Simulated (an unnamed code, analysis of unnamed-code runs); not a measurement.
# Migration in AlGaN2 (P3m1): V_Al hop (3.1 Å), charge −3, part 2 of 2

Aim: the barrier of one jump in AlGaN2 (P3m1) at charge −3: V_Al hop (3.1 Å). The model is a cell of 72 host atoms with 1 Al taken out; Al is the atom that moves.

unnamed code; plane-wave PAW DFT, PBEsol; nudged elastic band between two relaxed defect structures at fixed charge in a uniform background.

So far: The structure; Relaxation of the start point, charge −3; Relaxation of the end point, charge −3.

**4. Nudged elastic band, charge −3**

3 movable images are laid between the ends on a pair-potential path, which keeps atoms from colliding in the first guess. Each image feels the true force across the path and a spring force along it. The highest image is set to climb to the top of the path.

This step: plane-wave PAW DFT, PBEsol; nudged elastic band between two relaxed defect structures at fixed charge in a uniform background.

Contents of qm3_c72k1s.neb/input.yaml:

```yaml
crystal:
  lattice:
    - [9.44005648, 0.0, 0.0]
    - [-4.72002824, 8.17532872, 0.0]
    - [0.0, 0.0, 10.19263602]
  atoms:
    - { symbol: Al, position: [-0.00331693, -0.00582299, 0.50170347] }
    - { symbol: Ga, position: [0.22170308, 0.11115543, 0.25011397] }
    - { symbol: "N", position: [0.22250209, 0.11034792, 0.05713361] }
    - { symbol: "N", position: [0.00029673, 0.00067469, 0.31342412] }
    - { symbol: Al, position: [0.00018086, -0.00099174, 0.9991015] }
    - { symbol: Ga, position: [0.22126589, 0.11175507, 0.74529845] }
    - { symbol: "N", position: [0.22110301, 0.11158976, 0.5546463] }
    - { symbol: "N", position: [0.00017604, 0.0013472, 0.81488457] }
    - { symbol: Al, position: [1.741e-05, 0.33285165, 0.50045104] }
    - { symbol: Ga, position: [0.22311897, 0.44485453, 0.2498573] }
    - { symbol: "N", position: [0.22212171, 0.44382199, 0.05710098] }
    - { symbol: "N", position: [-0.0002396, 0.33303925, 0.31340957] }
    - { symbol: Al, position: [-1.5e-05, 0.33288366, 0.99936091] }
    - { symbol: Ga, position: [0.22293283, 0.44483723, 0.74797573] }
    - { symbol: "N", position: [0.22109582, 0.44338321, 0.55626594] }
    - { symbol: "N", position: [-0.00023929, 0.33315603, 0.81375932] }
    - { symbol: Al, position: [-0.00324818, 0.66839204, 0.50175618] }
    - { symbol: Ga, position: [0.22173896, 0.77723483, 0.25018891] }
    - { symbol: "N", position: [0.22258283, 0.77772736, 0.05716373] }
    - { symbol: "N", position: [0.00035187, 0.66609548, 0.31362785] }
    - { symbol: Al, position: [0.00030666, 0.66707447, 0.99906255] }
    - { symbol: Ga, position: [0.22119216, 0.77633907, 0.74526576] }
    - { symbol: "N", position: [0.22114361, 0.77503625, 0.55451745] }
    - { symbol: "N", position: [0.00018282, 0.66549197, 0.81486488] }
    - { symbol: Al, position: [0.33312854, -0.00030034, 0.50222251] }
    - { symbol: Ga, position: [0.55563567, 0.11117404, 0.25023127] }
    - { symbol: "N", position: [0.55507926, 0.11026726, 0.05717308] }
    - { symbol: "N", position: [0.33298871, -0.00015995, 0.31421266] }
    - { symbol: Al, position: [0.33322137, -0.00032756, 0.99869717] }
    - { symbol: Ga, position: [0.55655145, 0.11184597, 0.74528549] }
    - { symbol: "N", position: [0.55775292, 0.11165508, 0.55450525] }
    - { symbol: "N", position: [0.33299302, -9.895e-05, 0.81261421] }
    - { symbol: Al, position: [0.33853945, 0.33602552, 0.50171992] }
    - { symbol: Ga, position: [0.55671888, 0.44701496, 0.25237244] }
    - { symbol: "N", position: [0.55336355, 0.43907027, 0.05544478] }
    - { symbol: "N", position: [0.3321205, 0.33250844, 0.31346179] }
    - { symbol: Al, position: [0.33394713, 0.33274685, 0.99914507] }
    - { symbol: Ga, position: [0.55700795, 0.44784674, 0.7434475] }
    - { symbol: "N", position: [0.54440369, 0.421735, 0.56278319] }
    - { symbol: "N", position: [0.33169664, 0.33284383, 0.81493248] }
    - { symbol: Al, position: [0.33877171, 0.66864358, 0.50182216] }
    - { symbol: Ga, position: [0.55657751, 0.77628207, 0.25242343] }
    - { symbol: "N", position: [0.55329947, 0.77956966, 0.05551334] }
    - { symbol: "N", position: [0.33200538, 0.66615711, 0.31367733] }
    - { symbol: Al, position: [0.33388402, 0.6672425, 0.99915953] }
    - { symbol: Ga, position: [0.55678759, 0.77615285, 0.7435815] }
    - { symbol: "N", position: [0.54517324, 0.78758688, 0.56260395] }
    - { symbol: "N", position: [0.33155887, 0.6657346, 0.81495318] }
    - { symbol: Al, position: [0.664175, -0.00593822, 0.50185489] }
    - { symbol: Ga, position: [0.88798147, 0.10967214, 0.24984956] }
    - { symbol: "N", position: [0.88901255, 0.1107121, 0.05708278] }
    - { symbol: "N", position: [0.66664085, 0.00082721, 0.31372324] }
    - { symbol: Al, position: [0.66566159, -0.00096347, 0.99915236] }
    - { symbol: Ga, position: [0.88796785, 0.10990903, 0.74792902] }
    - { symbol: "N", position: [0.88941801, 0.11172064, 0.5562361] }
    - { symbol: "N", position: [0.66720849, 0.00143525, 0.81493573] }
    - { symbol: Al, position: [0.66445556, 0.33606926, 0.50179157] }
    - { symbol: Ga, position: [0.88814642, 0.44471831, 0.24989297] }
    - { symbol: "N", position: [0.88916045, 0.44368183, 0.05713382] }
    - { symbol: "N", position: [0.66678658, 0.33253174, 0.31365834] }
    - { symbol: Al, position: [0.66580661, 0.33264098, 0.99912086] }
    - { symbol: Ga, position: [0.88812638, 0.44471986, 0.74791866] }
[... 2 lines left out ...]
    - { symbol: Ga, position: [0.88591354, 0.77613153, 0.25217615] }
[... 2 lines left out ...]
    - { symbol: Al, position: [0.66662817, 0.66628551, 1.0072744] }
    - { symbol: Ga, position: [0.88532126, 0.77601593, 0.74348147] }
[... 2 lines left out ...]
total_charge: -3
basis:
  ecutwfc: 420
  xc_grid: 2
hamiltonian:
  xc: pbesol
kpoints:
  mp_grid: { grid: [1, 1, 1], shift: [0.25, 0.25, 0.25] }
scf:
  occupations: { method: fixed }
  max_iter: 120
output:
  forces: true
neb:
  images: 3
  f_tol: 0.04
  climbing: true
  initial_path: idpp
  max_iterations: 45
  order_check: false
  final_atoms:
    - { symbol: Al, position: [-0.00029628, -0.00029854, 0.50224137] }
    - { symbol: Ga, position: [0.22219236, 0.11109888, 0.25023553] }
[... 2 lines left out ...]
    - { symbol: Al, position: [-0.0002051, -0.0003812, 0.9987241] }
    - { symbol: Ga, position: [0.2231105, 0.11171491, 0.74531843] }
[... 2 lines left out ...]
    - { symbol: Al, position: [0.00509994, 0.33603358, 0.50172206] }
    - { symbol: Ga, position: [0.22329062, 0.44696484, 0.25236922] }
[... 2 lines left out ...]
    - { symbol: Al, position: [0.00049178, 0.33267992, 0.9991557] }
    - { symbol: Ga, position: [0.22347541, 0.44758973, 0.74341128] }
[... 2 lines left out ...]
    - { symbol: Al, position: [0.00530203, 0.66862568, 0.5018269] }
    - { symbol: Ga, position: [0.22316748, 0.77618349, 0.25250388] }
[... 2 lines left out ...]
    - { symbol: Al, position: [0.00044228, 0.66720848, 0.99918642] }
    - { symbol: Ga, position: [0.22332706, 0.77608894, 0.743534] }
[... 2 lines left out ...]
    - { symbol: Al, position: [0.33075083, -0.00592779, 0.50185179] }
    - { symbol: Ga, position: [0.5545326, 0.10966325, 0.24981938] }
[... 2 lines left out ...]
    - { symbol: Al, position: [0.33220048, -0.00104113, 0.99916779] }
    - { symbol: Ga, position: [0.55454882, 0.10985504, 0.74796121] }
[... 2 lines left out ...]
    - { symbol: Al, position: [0.33103399, 0.33602538, 0.50177616] }
    - { symbol: Ga, position: [0.55469869, 0.44468493, 0.24986746] }
[... 2 lines left out ...]
    - { symbol: Al, position: [0.33235348, 0.33256569, 0.99911204] }
    - { symbol: Ga, position: [0.55470725, 0.4446556, 0.74792513] }
[... 2 lines left out ...]
    - { symbol: Al, position: [0.66339962, 0.66834789, 0.50177058] }
    - { symbol: Ga, position: [0.55236078, 0.77605455, 0.25237016] }
[... 2 lines left out ...]
    - { symbol: Al, position: [0.33316566, 0.66623935, 1.00709146] }
    - { symbol: Ga, position: [0.55180603, 0.77587335, 0.74339712] }
[... 2 lines left out ...]
    - { symbol: Al, position: [0.66333898, -0.00573641, 0.50174493] }
    - { symbol: Ga, position: [0.88822991, 0.11107488, 0.25012999] }
[... 2 lines left out ...]
    - { symbol: Al, position: [0.66670862, -0.00111474, 0.99913618] }
    - { symbol: Ga, position: [0.88774364, 0.11166137, 0.74537731] }
[... 2 lines left out ...]
    - { symbol: Al, position: [0.66656364, 0.33279872, 0.50044115] }
    - { symbol: Ga, position: [0.88967105, 0.44479423, 0.24982857] }
    - { symbol: "N", position: [0.88871583, 0.44379579, 0.05709458] }
    - { symbol: "N", position: [0.66633116, 0.33302266, 0.31340436] }
    - { symbol: Al, position: [0.66655333, 0.33285092, 0.99936289] }
    - { symbol: Ga, position: [0.88953703, 0.44486692, 0.74795502] }
    - { symbol: "N", position: [0.88768911, 0.44338834, 0.55625252] }
    - { symbol: "N", position: [0.66630538, 0.33308252, 0.81372807] }
    - { symbol: Ga, position: [0.8882684, 0.77717648, 0.25022281] }
    - { symbol: "N", position: [0.88917076, 0.77772821, 0.05714394] }
    - { symbol: "N", position: [0.66691025, 0.66604835, 0.31362093] }
    - { symbol: Al, position: [0.66681923, 0.6670424, 0.99910948] }
    - { symbol: Ga, position: [0.88769769, 0.77626998, 0.74532601] }
    - { symbol: "N", position: [0.88779453, 0.77507305, 0.55453782] }
    - { symbol: "N", position: [0.66669921, 0.6654344, 0.8148772] }
```

On the command line:

```bash
$ dft run input.yaml --threads 4 --pin off --max-ram 14131MiB --backend cpu --events-out ev --progress --plain --runs-dir out
```

It took 7.1 min on 4 threads of Arm Neoverse V1, shared host; peak memory 3.7 GiB.

The path, image by image:

```
image  path (Å)  energy (eV)    Al41: x, y, z (Å)
    0     0.000       0.0000  0.042, 5.466, 5.115
    1     0.904       1.4570  0.730, 5.255, 4.951
    2     1.809       2.0987  1.552, 5.084, 4.804
    3     2.732       1.4794  2.397, 5.239, 4.949
    4     3.656      -0.0001  3.108, 5.464, 5.114
```

This step gave:

```yaml
free_energy: -89956.6268 eV
barrier_forward: 2.099 eV
barrier_backward: 2.099 eV
end_less_start: -7.40e-5 eV
hop_length: 3.066 Å
```

Track of the atom that was set to move:

```csv
image,x (Å),y (Å),z (Å),nearest neighbour,distance (Å)
0,0.042,5.466,5.115,N,1.804
1,0.73,5.255,4.951,N,1.758
2,1.552,5.084,4.804,N,1.774
3,2.397,5.239,4.949,N,1.754
4,3.108,5.464,5.114,N,1.8
```

The band met its tolerance of 0.04 eV/Å after 8 iterations, with image 2 on top (the start counts as 0). Al41, which moves farthest between the ends, has 4 N at 1.80 to 1.92 Å nearest at the start and 1 N at 1.77 Å at the top.

**5. Outcome**

- barrier forward: 2.10 eV
- barrier backward: 2.10 eV
- end less start: 0.00 eV
- hop length: 3.07 Å
- band iterations, as the log counts them: 8

In words: The top of the band lies 2.10 eV above the start and 2.10 eV above the end, which are alike in energy and neighbours. With an assumed prefactor of 1e13 per second it gives one hop a second along this one path at about 810 K; whether such hops link up through the crystal wasn't checked. The order of the top as a saddle was not checked for all atoms, so a bent path could be lower. No image-charge correction is applied; it largely cancels along a path if the charge stays localised alike. Keep in mind: one k-point off the zone centre stands for the whole zone.

[Logs are printed without paths, hosts, clocks, repeated set-up lines and the standing remarks that a program may print on its own settings, such as how far it seeks lower states.]

[Hosts, paths, dates, database ids (printed as entryN), source tags and the programs' standing remarks are cut or masked in the printed files.]
